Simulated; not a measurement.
Computed results, one entry a study.

## Glassy 58SiO2-42ZnO (mol %) (67 atoms): from LDA to hybrid functionals

The cell holds 67 atoms: 15 Si, 11 Zn and 41 O. Its edges and angles: a = 9.780 Å, b = 9.780 Å, c = 9.780 Å, α = 90.0°, β = 90.0°, γ = 90.0°. 67 atoms (15 Si, 11 Zn, 41 O) placed at random at 3.12 g/cm^3, melted at 4000 K for 10 ps at fixed volume with the Morse and Coulomb pair potential with partial charges (Pedone, Malavasi, Menziani, Cormack and Segre, J. Phys. Chem. B 110, 11780 (2006)). Quenched from 4000 K to 300 K at 500 K/ps and fixed volume, held 10 ps at zero pressure.

* method: Kohn-Sham DFT, PBE, PAW (set soft_2), plane waves (and 6 further levels or steps)
* program: unnamed code
* settings of one run: cutoff 420 eV, 1×1×1 k-mesh, fixed occupations, threads 4, repeats 1×1×1, PAW set soft 2
* cost: 7 runs, 7.3 min in all on 4 threads of AMD EPYC 7B13 (Zen 3), shared host (the runs of this entry)
* notes: One k-point samples the zone, so gaps and level spacings can miss the band edges. The program’s warnings: xc potential rough in thin density. Filled and empty levels are parted by 2.33 eV (at Γ alone); a semilocal functional tends to put such gaps too low. In a disordered cell it changes from sample to sample, and tail or defect levels can set it. The pressure of 4.6 GPa is that of one thermal frame, in which the classical model’s bond lengths enter as well as the volume, without the kinetic term.
* free energy per atom: -1035.1178 eV/atom
* pressure: 4.551 GPa
* r.m.s. force component: 1.392 eV/Å
* spacing of highest filled and lowest empty level: 2.331 eV
* wall time of the 7 DFT runs: 7.3 min

In order of size, the gap is 2.21 eV (LDA), 2.28 eV (PBEsol), 2.33 eV (PBE), 2.83 eV (r2SCAN), 4.06 eV (HSE06), 4.32 eV (B3LYP) and 4.82 eV (PBE0). Among the changes of functional, dispersion, potentials or spin set against this reference, functional B3LYP moves the forces most, by 178 meV/Å r.m.s. (13 %).

[Hosts, paths, dates, database ids (printed as entryN), source tags and the programs' standing remarks are cut or masked in the printed files.]
